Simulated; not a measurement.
# MgI2: band edges against volume, part 3 of 4

How does the volume move the gap of MgI2?

DFT LDA, scalar-relativistic, plane waves, PAW.

So far, gap (eV): step 5 (effective masses, V/V0 1.06) 3.48; step 8 (V/V0 1.03) 3.46.

The database entry behind the starting cell has ideal inner coordinates that were not refined, so it need not match the best structure at ambient conditions.

## (9) Another volume, V/V0 0.97

The next volume of the series.

The cell differs from the one that the last finished run ended in (a 4.119 → 4.098 Å, b 4.119 → 4.098 Å, c 7.161 → 6.811 Å).

File input.yaml:

```yaml
crystal:
  lattice:
    - [4.0981788608, 0.0, 0.0]
    - [-2.0490894304, 3.5491270027, 0.0]
    - [0.0, 0.0, 6.8105002988]
  atoms:
    - { symbol: Mg, position: [0.0, 0.0, 0.0] }
    - { symbol: I, position: [0.3333333333, 0.6666666667, 0.2388216771] }
    - { symbol: I, position: [0.6666666667, 0.3333333333, 0.7611783229] }
kpoints:
  mp_grid: { grid: [6, 6, 4] }
hamiltonian:
  xc: lda
scf:
  occupations: { method: gaussian, width: 0.02 }
output:
  forces: true
  stress: true
  eigenvalues: true
relax:
  adjacent_minimum: "off"
  f_tol: 0.001
  max_steps: 60
  cell: { stress_tol: 0.02, fix: [volume] }
```

Launch:

```bash
> dft run input.yaml --threads 4 --pin off --max-ram 8192MiB --backend cpu --events-out ev --progress --plain --runs-dir out
```

Numbers of over 12 decimals in the logs are rounded to 6 here.

Log:

```text
[...]
Crystal: 3 atoms, lattice volume = 99.058 Å³
Basis set: ecut = 420 eV, 1943 PW (Γ)
Bands: 27, of which v1, the nominal top of the filled ones, is band 22 counted from 1 (21 counted from 0)
Symmetry: 12 space group operations
[...]
k-points: 24 of 144
[...]
--- Relaxed structure (4 steps of the walk, 4 accepted, 1 SCFs on fresh bases) ---
[...]
cell:  # Å, volume = 99.0584 Å³
    - [4.096769, 0, 1.0435509934592876e-19]
    - [-2.048385, 3.547906, 0]
    - [1.7342103881198887e-19, 0, 6.815187]
  atoms:
    - { symbol: Mg, position: [0, 0, 0] }
    - { symbol: I, position: [0.333333, 0.666667, 0.242915] }
    - { symbol: I, position: [0.666667, 0.333333, 0.757085] }
[key lines of the parts left out:]
SCF converged after 6 iterations
Free energy (F): -16616.533165 eV
Fermi energy:    6.765190 eV
P = ⅓ Tr σ = -0.4185 GPa (-4.185 kbar)
```

Elapsed: 3.8 s, on 4 threads of Arm Neoverse V2, shared host; peak memory 0.47 GiB.

Step by step:

| step | energy less that of the first step (eV) | largest force component (eV/Å) | pressure (GPa) | volume (Å³) |
| --- | --- | --- | --- | --- |
| 1 | 0.0000 | 0.1563 | 0.04 | 99.06 |
| 2 | -0.0005 | 0.1418 | -0.80 | 99.06 |
| 3 | -0.0044 | 0.0017 | -0.42 | 99.06 |
| 4 | -0.0044 | 0.0004 | -0.42 | 99.06 |
| 5* | -0.0044 | 0.0004 | -0.42 | 99.06 |

Relaxation steps marked * repeat the geometry before them on a plane-wave basis chosen anew for their cell, so energy and pressure can jump there.

Forces are held to the 12 operations that the run works with; a distortion that breaks them can't arise in this run.

| conventional cell, symmetrised | before | after | change |
| --- | --- | --- | --- |
| a (Å) | 4.098 | 4.097 | -0.0 % |
| b (Å) | 4.098 | 4.097 | -0.0 % |
| c (Å) | 6.811 | 6.815 | +0.1 % |
| volume (Å³/atom) | 33.02 | 33.02 | +0.0 % |

The atoms that moved most (Å, as changes of fractional coordinates times the final cell):

| atom | dx | dy | dz | length |
| --- | --- | --- | --- | --- |
| I2 | 0.000 | 0.000 | 0.028 | 0.028 |
| I3 | 0.000 | 0.000 | -0.028 | 0.028 |

The relaxed structure:

```
Mg I
1.0
     4.09677    0.00000    0.00000
    -2.04838    3.54791    0.00000
     0.00000    0.00000    6.81519
Mg I
1 2
Direct
  0.00000 0.00000 0.00000
  0.33333 0.66667 0.24292
  0.66667 0.33333 0.75708
```

The relaxation ends with a largest force component of 3.9e-4 eV/Å.

## (10) Bands over the whole zone, band mesh 12×12×6, V/V0 0.97

File input.yaml:

```yaml
crystal:
  lattice:
    - [4.096769425, 0.0, 0.0]
    - [-2.0483847125, 3.5479063955, 0.0]
    - [0.0, 0.0, 6.8151872183]
  atoms:
    - { symbol: Mg, position: [0.0, 0.0, 0.0] }
    - { symbol: I, position: [0.3333333333, 0.6666666667, 0.2429152467] }
    - { symbol: I, position: [0.6666666667, 0.3333333333, 0.7570847533] }
kpoints:
  mp_grid: { grid: [6, 6, 4] }
  band_path:
    path:
      - [[0.0, 0.0, 0.0], [0.5, 0.0, 0.0], [0.33333333, 0.33333333, 0.0], [0.0, 0.0, 0.0], [0.0, 0.0, 0.5], [0.5, 0.0, 0.5], [0.33333333, 0.33333333, 0.5], [0.0, 0.0, 0.5]]
      - [[0.5, 0.0, 0.5], [0.5, 0.0, 0.0]]
      - [[0.33333333, 0.33333333, 0.5], [0.33333333, 0.33333333, 0.0]]
    npoints: 8
hamiltonian:
  xc: lda
scf:
  occupations: { method: gaussian, width: 0.01 }
  n_extra_bands: 9
output:
  eigenvalues: true
  boltztrap: { nscf_kmesh: [12, 12, 6] }
checkpoint:
  read: start.run
  write: ck
  compress: false
  write_wavefunctions: false
  write_every: 100000
```

Log:

```text
[...]
Crystal: 3 atoms, lattice volume = 99.058 Å³
Basis set: ecut = 420 eV, 1943 PW (Γ)
Bands: 31, of which v1, the nominal top of the filled ones, is band 22 counted from 1 (21 counted from 0)
Symmetry: 12 space group operations
[...]
k-points: 24 of 144
[...]
--- Band table (eV; the first three rows and the last of 24) ---
  k-point 0: bands = [... 18 lower, 4.6148, 5.0188, 5.0188, 5.0577, 8.6599, 9.7224, 11.7623, 11.7623, ... 5 higher]
  k-point 1: bands = [... 18 lower, 4.6583, 4.6583, 4.9733, 4.9733, 9.2264, 9.7798, 11.6586, 11.6586, ... 5 higher]
  k-point 2: bands = [... 18 lower, 4.7211, 4.7211, 4.9084, 4.9084, 9.7069, 9.8177, 11.5717, 11.5717, ... 5 higher]
  k-point 23: bands = [... 18 lower, 2.1182, 2.6911, 4.4731, 4.4731, 9.8768, 10.6723, 10.6723, 12.1701, ... 5 higher]
[key lines of the parts left out:]
SCF converged after 3 iterations
Free energy (F): -16616.533165 eV
Fermi energy:    6.765268 eV
```

Wall time 3.5 s (4 threads); peak memory 0.47 GiB.

The electronic bands at the labelled points (eV, zero at the Fermi level of the run; v1 is the highest filled band, c1 the lowest empty one):

| point | v4 | v3 | v2 | v1 | c1 | c2 | c3 | c4 |
| --- | --- | --- | --- | --- | --- | --- | --- | --- |
| Γ | -2.15 | -1.75 | -1.75 | -1.71 | 1.90 | 2.96 | 5.00 | 5.00 |
| halfway | -3.35 | -2.74 | -1.97 | -1.92 | 2.74 | 3.64 | 4.55 | 5.44 |
| M | -3.71 | -3.14 | -2.70 | -2.17 | 1.83 | 3.49 | 3.63 | 5.22 |
| halfway | -3.74 | -3.59 | -2.81 | -2.75 | 2.20 | 4.07 | 4.60 | 5.35 |
| K | -4.24 | -3.73 | -3.04 | -3.04 | 2.06 | 5.69 | 5.69 | 5.87 |
| halfway | -3.93 | -2.75 | -2.41 | -2.03 | 3.03 | 4.34 | 4.78 | 5.04 |
| Γ | -2.15 | -1.75 | -1.75 | -1.71 | 1.90 | 2.96 | 5.00 | 5.00 |
| halfway | -2.11 | -2.11 | -1.79 | -1.79 | 2.46 | 3.01 | 4.89 | 4.89 |
| A | -2.04 | -2.04 | -1.86 | -1.86 | 2.94 | 3.05 | 4.81 | 4.81 |
| halfway | -2.91 | -2.74 | -2.57 | -2.14 | 2.58 | 3.83 | 4.69 | 5.42 |
| L | -2.96 | -2.90 | -2.57 | -2.44 | 1.73 | 3.32 | 3.82 | 4.21 |
| halfway | -3.83 | -3.43 | -2.40 | -2.33 | 2.45 | 3.71 | 4.26 | 5.07 |
| H | -4.65 | -4.07 | -2.29 | -2.29 | 3.11 | 3.91 | 3.91 | 5.41 |
| halfway | -3.29 | -2.82 | -2.52 | -2.40 | 2.92 | 4.06 | 4.90 | 5.24 |
| A | -2.04 | -2.04 | -1.86 | -1.86 | 2.94 | 3.05 | 4.81 | 4.81 |
| jump to L | -2.96 | -2.90 | -2.57 | -2.44 | 1.73 | 3.32 | 3.82 | 4.21 |
| halfway | -3.38 | -3.07 | -2.53 | -2.29 | 1.71 | 3.17 | 4.28 | 4.85 |
| M | -3.71 | -3.14 | -2.70 | -2.17 | 1.83 | 3.49 | 3.63 | 5.22 |
| jump to H | -4.65 | -4.07 | -2.29 | -2.29 | 3.11 | 3.91 | 3.91 | 5.41 |
| halfway | -4.48 | -3.89 | -2.64 | -2.64 | 2.50 | 4.58 | 4.58 | 5.81 |
| K | -4.24 | -3.73 | -3.04 | -3.04 | 2.06 | 5.69 | 5.69 | 5.87 |

The path shows an indirect gap of 3.40 eV (valence top at Γ, conduction bottom between L and M). The least direct gap is 3.60 eV.

## (11) Effective masses, V/V0 0.97

input.yaml, the sections that differ from step 10:

```yaml
kpoints:
  mp_grid: { grid: [6, 6, 4] }
output:
  eigenvalues: true
  eigenstates:
    kpoints:
      - [0.0, -0.531651837, 0.319681804]
      - [0.005216169, -0.534259921, 0.319681804]
      - [0.0, -0.527134502, 0.319681804]
      - [0.0, -0.531651837, 0.32835917]
      - [0.003688388, -0.530301793, 0.319681804]
      - [0.003688388, -0.536690269, 0.319681804]
      - [0.003688388, -0.533496031, 0.325817628]
      - [0.003688388, -0.533496031, 0.31354598]
      [... 204 more points cut here ...]
# crystal, hamiltonian, scf, checkpoint: as in step 10
```

Log:

```text
[...]
Crystal: 3 atoms, lattice volume = 99.058 Å³
Basis set: ecut = 420 eV, 1943 PW (Γ)
Bands: 31, of which v1, the nominal top of the filled ones, is band 22 counted from 1 (21 counted from 0)
Symmetry: 12 space group operations
[...]
k-points: 24 of 144
[...]
--- Band table (eV; the first three rows and the last of 24) ---
  k-point 0: bands = [... 18 lower, 4.6148, 5.0188, 5.0188, 5.0577, 8.6599, 9.7224, 11.7623, 11.7623, ... 5 higher]
  k-point 1: bands = [... 18 lower, 4.6583, 4.6583, 4.9733, 4.9733, 9.2264, 9.7798, 11.6586, 11.6586, ... 5 higher]
  k-point 2: bands = [... 18 lower, 4.7211, 4.7211, 4.9084, 4.9084, 9.7069, 9.8177, 11.5717, 11.5717, ... 5 higher]
  k-point 23: bands = [... 18 lower, 2.1182, 2.6911, 4.4731, 4.4731, 9.8768, 10.6723, 10.6723, 12.1701, ... 5 higher]
[key lines of the parts left out:]
SCF converged after 3 iterations
Free energy (F): -16616.533165 eV
Fermi energy:    6.765268 eV
```

It took 4.8 s on 4 threads; peak memory 0.61 GiB; 18 s of CPU time.

At V/V0 = 0.97 the gap is 3.38 eV, from Γ to k = (0, 0.47, 0.32), against 3.46 eV (Γ to k = (0, 0.48, 0.33)) at 1.03.

## (12) Another volume, V/V0 0.94

The next volume of the series.

The cell differs from the one that the last finished run ended in (a 4.097 → 4.055 Å, b 4.097 → 4.055 Å, c 6.815 → 6.740 Å).

File input.yaml:

```yaml
crystal:
  lattice:
    - [4.055486393, 0.0, 0.0]
    - [-2.0277431965, 3.512154241, 0.0]
    - [0.0, 0.0, 6.739552428]
  atoms:
    - { symbol: Mg, position: [0.0, 0.0, 0.0] }
    - { symbol: I, position: [0.3333333333, 0.6666666667, 0.2388216771] }
    - { symbol: I, position: [0.6666666667, 0.3333333333, 0.7611783229] }
kpoints:
  mp_grid: { grid: [6, 6, 4] }
hamiltonian:
  xc: lda
scf:
  occupations: { method: gaussian, width: 0.02 }
output:
  forces: true
  stress: true
  eigenvalues: true
relax:
  adjacent_minimum: "off"
  f_tol: 0.001
  max_steps: 60
  cell: { stress_tol: 0.02, fix: [volume] }
```

Log:

```text
[...]
Crystal: 3 atoms, lattice volume = 95.995 Å³
Basis set: ecut = 420 eV, 1883 PW (Γ)
Bands: 27, of which v1, the nominal top of the filled ones, is band 22 counted from 1 (21 counted from 0)
Symmetry: 12 space group operations
[...]
k-points: 24 of 144
[...]
--- Relaxed structure (5 steps of the walk, 5 accepted, 1 SCFs on fresh bases) ---
[...]
cell:  # Å, volume = 95.9948 Å³
    - [4.075226, 0, -1.4539237673399404e-18]
    - [-2.037613, 3.529249, 7.269618836699727e-19]
    - [-2.416182550451173e-18, 0, 6.674422]
  atoms:
    - { symbol: Mg, position: [0, 0, 3.3783023228075393e-19] }
    - { symbol: I, position: [0.333333, 0.666667, 0.248121] }
    - { symbol: I, position: [0.666667, 0.333333, 0.751879] }
[key lines of the parts left out:]
SCF converged after 5 iterations
Free energy (F): -16616.537017 eV
Fermi energy:    7.197846 eV
P = ⅓ Tr σ = 0.0577 GPa (0.577 kbar)
```

It took 4.4 s on 4 threads; peak memory 0.47 GiB.

Relaxation path:

| step | energy less that of the first step (eV) | largest force component (eV/Å) | pressure (GPa) | volume (Å³) |
| --- | --- | --- | --- | --- |
| 1 | 0.0000 | 0.3319 | 1.18 | 95.99 |
| 2 | -0.0001 | 0.3184 | -0.71 | 95.99 |
| 3 | -0.0195 | 0.0112 | 0.06 | 95.99 |
| 4 | -0.0196 | 0.0016 | 0.07 | 95.99 |
| 5 | -0.0196 | 0.0009 | 0.06 | 95.99 |
| 6* | -0.0196 | 0.0009 | 0.06 | 95.99 |

Relaxation steps marked * repeat the geometry before them on a plane-wave basis chosen anew for their cell, so energy and pressure can jump there.

The run keeps the 12 symmetry operations that it works with, so distortions that break them were not tested.

| conventional cell, symmetrised | before | after | change |
| --- | --- | --- | --- |
| a (Å) | 4.055 | 4.075 | +0.5 % |
| b (Å) | 4.055 | 4.075 | +0.5 % |
| c (Å) | 6.740 | 6.674 | -1.0 % |
| volume (Å³/atom) | 32.00 | 32.00 | -0.0 % |

The atoms that moved most (Å, as changes of fractional coordinates times the final cell):

| atom | dx | dy | dz | length |
| --- | --- | --- | --- | --- |
| I3 | 0.000 | 0.000 | -0.062 | 0.062 |
| I2 | 0.000 | 0.000 | 0.062 | 0.062 |

The relaxed structure:

```cif
data_structure
_symmetry_space_group_name_H-M 'P 1'
_symmetry_Int_Tables_number 1
_cell_length_a 4.0752
_cell_length_b 4.0752
_cell_length_c 6.6744
_cell_angle_alpha 90.000
_cell_angle_beta 90.000
_cell_angle_gamma 120.000
_cell_volume 95.99
loop_
_atom_site_label
_atom_site_type_symbol
_atom_site_fract_x
_atom_site_fract_y
_atom_site_fract_z
_atom_site_occupancy
Mg1 Mg 0.00000 0.00000 0.00000 1
I2 I 0.33333 0.66667 0.24812 1
I3 I 0.66667 0.33333 0.75188 1
```

The relaxation ends with a largest force component of 9.3e-4 eV/Å.

## (13) Band mesh and path, band mesh 12×12×6, V/V0 0.94

File input.yaml:

```yaml
crystal:
  lattice:
    - [4.0752255204, 0.0, 0.0]
    - [-2.0376127602, 3.5292488268, 0.0]
    - [0.0, 0.0, 6.6744219469]
  atoms:
    - { symbol: Mg, position: [0.0, 0.0, 0.0] }
    - { symbol: I, position: [0.3333333333, 0.6666666667, 0.2481211395] }
    - { symbol: I, position: [0.6666666667, 0.3333333333, 0.7518788605] }
kpoints:
  mp_grid: { grid: [6, 6, 4] }
  band_path:
    path:
      - [[0.0, 0.0, 0.0], [0.5, 0.0, 0.0], [0.33333333, 0.33333333, 0.0], [0.0, 0.0, 0.0], [0.0, 0.0, 0.5], [0.5, 0.0, 0.5], [0.33333333, 0.33333333, 0.5], [0.0, 0.0, 0.5]]
      - [[0.5, 0.0, 0.5], [0.5, 0.0, 0.0]]
      - [[0.33333333, 0.33333333, 0.5], [0.33333333, 0.33333333, 0.0]]
    npoints: 8
hamiltonian:
  xc: lda
scf:
  occupations: { method: gaussian, width: 0.01 }
  n_extra_bands: 9
output:
  eigenvalues: true
  boltztrap: { nscf_kmesh: [12, 12, 6] }
checkpoint:
  read: start.run
  write: ck
  compress: false
  write_wavefunctions: false
  write_every: 100000
```

Log:

```text
[...]
Crystal: 3 atoms, lattice volume = 95.995 Å³
Basis set: ecut = 420 eV, 1847 PW (Γ)
Bands: 31, of which v1, the nominal top of the filled ones, is band 22 counted from 1 (21 counted from 0)
Symmetry: 12 space group operations
[...]
k-points: 24 of 144
[...]
--- Band table (eV; the first three rows and the last of 24) ---
  k-point 0: bands = [... 18 lower, 4.9832, 5.4224, 5.4224, 5.5309, 9.1124, 10.1087, 12.1890, 12.1890, ... 5 higher]
  k-point 1: bands = [... 18 lower, 5.0366, 5.0366, 5.3665, 5.3665, 9.7108, 10.1829, 12.0613, 12.0613, ... 5 higher]
  k-point 2: bands = [... 18 lower, 5.1222, 5.1222, 5.2783, 5.2783, 10.2017, 10.2378, 11.9582, 11.9582, ... 5 higher]
  k-point 23: bands = [... 18 lower, 2.3953, 2.9724, 4.8945, 4.8945, 10.3480, 11.0182, 11.0182, 12.5299, ... 5 higher]
[key lines of the parts left out:]
SCF converged after 3 iterations
Free energy (F): -16616.537017 eV
Fermi energy:    7.197925 eV
```

Wall time 3.5 s (4 threads); peak memory 0.47 GiB; 13 s of CPU time.

The electronic bands at the labelled points (eV, zero at the Fermi level of the run; v1 is the highest filled band, c1 the lowest empty one):

| point | v4 | v3 | v2 | v1 | c1 | c2 | c3 | c4 |
| --- | --- | --- | --- | --- | --- | --- | --- | --- |
| Γ | -2.21 | -1.77 | -1.77 | -1.67 | 1.91 | 2.91 | 4.99 | 4.99 |
| halfway | -3.44 | -2.82 | -1.99 | -1.95 | 2.73 | 3.65 | 4.47 | 5.42 |
| M | -3.88 | -3.24 | -2.81 | -2.20 | 1.81 | 3.46 | 3.52 | 5.12 |
| halfway | -3.83 | -3.74 | -2.88 | -2.88 | 2.14 | 3.97 | 4.59 | 5.35 |
| K | -4.30 | -3.79 | -3.20 | -3.20 | 1.94 | 5.72 | 5.72 | 5.87 |
| halfway | -4.05 | -2.83 | -2.45 | -2.07 | 3.01 | 4.38 | 4.74 | 4.92 |
| Γ | -2.21 | -1.77 | -1.77 | -1.67 | 1.91 | 2.91 | 4.99 | 4.99 |
| halfway | -2.16 | -2.16 | -1.83 | -1.83 | 2.51 | 2.98 | 4.86 | 4.86 |
| A | -2.08 | -2.08 | -1.92 | -1.92 | 3.00 | 3.04 | 4.76 | 4.76 |
| halfway | -2.93 | -2.85 | -2.61 | -2.23 | 2.53 | 3.79 | 4.70 | 5.36 |
| L | -3.00 | -2.93 | -2.65 | -2.54 | 1.71 | 3.23 | 3.77 | 4.13 |
| halfway | -3.92 | -3.55 | -2.42 | -2.37 | 2.44 | 3.62 | 4.22 | 5.02 |
| H | -4.80 | -4.23 | -2.30 | -2.30 | 3.15 | 3.82 | 3.82 | 5.33 |
| halfway | -3.32 | -2.94 | -2.55 | -2.47 | 2.89 | 4.05 | 4.88 | 5.22 |
| A | -2.08 | -2.08 | -1.92 | -1.92 | 3.00 | 3.04 | 4.76 | 4.76 |
| jump to L | -3.00 | -2.93 | -2.65 | -2.54 | 1.71 | 3.23 | 3.77 | 4.13 |
| halfway | -3.50 | -3.14 | -2.59 | -2.35 | 1.67 | 3.06 | 4.29 | 4.84 |
| M | -3.88 | -3.24 | -2.81 | -2.20 | 1.81 | 3.46 | 3.52 | 5.12 |
| jump to H | -4.80 | -4.23 | -2.30 | -2.30 | 3.15 | 3.82 | 3.82 | 5.33 |
| halfway | -4.60 | -4.00 | -2.71 | -2.71 | 2.44 | 4.55 | 4.55 | 5.82 |
| K | -4.30 | -3.79 | -3.20 | -3.20 | 1.94 | 5.72 | 5.72 | 5.87 |

On this path the gap is indirect, 3.31 eV, with the valence top at Γ and the conduction bottom between L and M. The least direct gap is 3.58 eV.

## (14) Curvature at the band edges, V/V0 0.94

input.yaml, the sections that differ from step 13:

```yaml
kpoints:
  mp_grid: { grid: [6, 6, 4] }
output:
  eigenvalues: true
  eigenstates:
    kpoints:
      - [0.0, -0.537819009, 0.317701332]
      - [0.005188738, -0.540413378, 0.317701332]
      - [0.0, -0.53332543, 0.317701332]
      - [0.0, -0.537819009, 0.32619947]
      - [0.003668992, -0.536476065, 0.317701332]
      - [0.003668992, -0.542830945, 0.317701332]
      - [0.003668992, -0.539653505, 0.323710423]
      - [0.003668992, -0.539653505, 0.311692241]
      [... 204 more points cut here ...]
# crystal, hamiltonian, scf, checkpoint: as in step 13
```

Log:

```text
[...]
Crystal: 3 atoms, lattice volume = 95.995 Å³
Basis set: ecut = 420 eV, 1847 PW (Γ)
Bands: 31, of which v1, the nominal top of the filled ones, is band 22 counted from 1 (21 counted from 0)
Symmetry: 12 space group operations
[...]
k-points: 24 of 144
[...]
--- Band table (eV; the first three rows and the last of 24) ---
  k-point 0: bands = [... 18 lower, 4.9832, 5.4224, 5.4224, 5.5309, 9.1124, 10.1087, 12.1890, 12.1890, ... 5 higher]
  k-point 1: bands = [... 18 lower, 5.0366, 5.0366, 5.3665, 5.3665, 9.7108, 10.1829, 12.0613, 12.0613, ... 5 higher]
  k-point 2: bands = [... 18 lower, 5.1222, 5.1222, 5.2783, 5.2783, 10.2017, 10.2378, 11.9582, 11.9582, ... 5 higher]
  k-point 23: bands = [... 18 lower, 2.3953, 2.9724, 4.8945, 4.8945, 10.3480, 11.0182, 11.0182, 12.5299, ... 5 higher]
[key lines of the parts left out:]
SCF converged after 3 iterations
Free energy (F): -16616.537017 eV
Fermi energy:    7.197925 eV
```

The job ended after 4.7 s (4 threads; peak memory 0.59 GiB).

At V/V0 = 0.94 the gap is 3.29 eV, from Γ to k = (0, 0.46, 0.32), against 3.38 eV (Γ to k = (0, 0.47, 0.32)) at 0.97.

## (15) Another volume, V/V0 0.9

The next volume of the series.

The cell differs from the one that the last finished run ended in (a 4.075 → 3.997 Å, b 4.075 → 3.997 Å, c 6.674 → 6.643 Å).

File input.yaml:

```yaml
crystal:
  lattice:
    - [3.9971259566, 0.0, 0.0]
    - [-1.9985629783, 3.4616126205, 0.0]
    - [0.0, 0.0, 6.6425669661]
  atoms:
    - { symbol: Mg, position: [0.0, 0.0, 0.0] }
    - { symbol: I, position: [0.3333333333, 0.6666666667, 0.2388216771] }
    - { symbol: I, position: [0.6666666667, 0.3333333333, 0.7611783229] }
kpoints:
  mp_grid: { grid: [6, 6, 4] }
hamiltonian:
  xc: lda
scf:
  occupations: { method: gaussian, width: 0.02 }
output:
  forces: true
  stress: true
  eigenvalues: true
relax:
  adjacent_minimum: "off"
  f_tol: 0.001
  max_steps: 60
  cell: { stress_tol: 0.02, fix: [volume] }
```

Log:

```text
[...]
Crystal: 3 atoms, lattice volume = 91.910 Å³
Basis set: ecut = 420 eV, 1799 PW (Γ)
Bands: 27, of which v1, the nominal top of the filled ones, is band 22 counted from 1 (21 counted from 0)
Symmetry: 12 space group operations
[...]
k-points: 24 of 144
[...]
--- Relaxed structure (6 steps of the walk, 5 accepted, 1 SCFs on fresh bases) ---
[...]
cell:  # Å, volume = 91.9099 Å³
    - [4.035909, 0, 0]
    - [-2.017955, 3.495200, 0]
    - [0, 0, 6.515516]
  atoms:
    - { symbol: Mg, position: [0, 0, -6.542416102426748e-19] }
    - { symbol: I, position: [0.333333, 0.666667, 0.254255] }
    - { symbol: I, position: [0.666667, 0.333333, 0.745745] }
[key lines of the parts left out:]
SCF converged after 5 iterations
Free energy (F): -16616.524036 eV
Fermi energy:    7.813213 eV
P = ⅓ Tr σ = 1.0329 GPa (10.329 kbar)
```

The job ended after 5.1 s (4 threads; peak memory 0.47 GiB; 18 s of CPU time).

The relaxation ends with a largest force component of 2.0e-4 eV/Å.

(Continued in part 4 of 4.)

[Launcher and loader lines and one remark on files are left out of these logs.]

[Logs are printed without paths, hosts, clocks, repeated set-up lines and the standing remarks that a program may print on its own settings, such as how far it seeks lower states.]

[Hosts, paths, dates, database ids (printed as entryN), source tags and the programs' standing remarks are cut or masked in the printed files.]
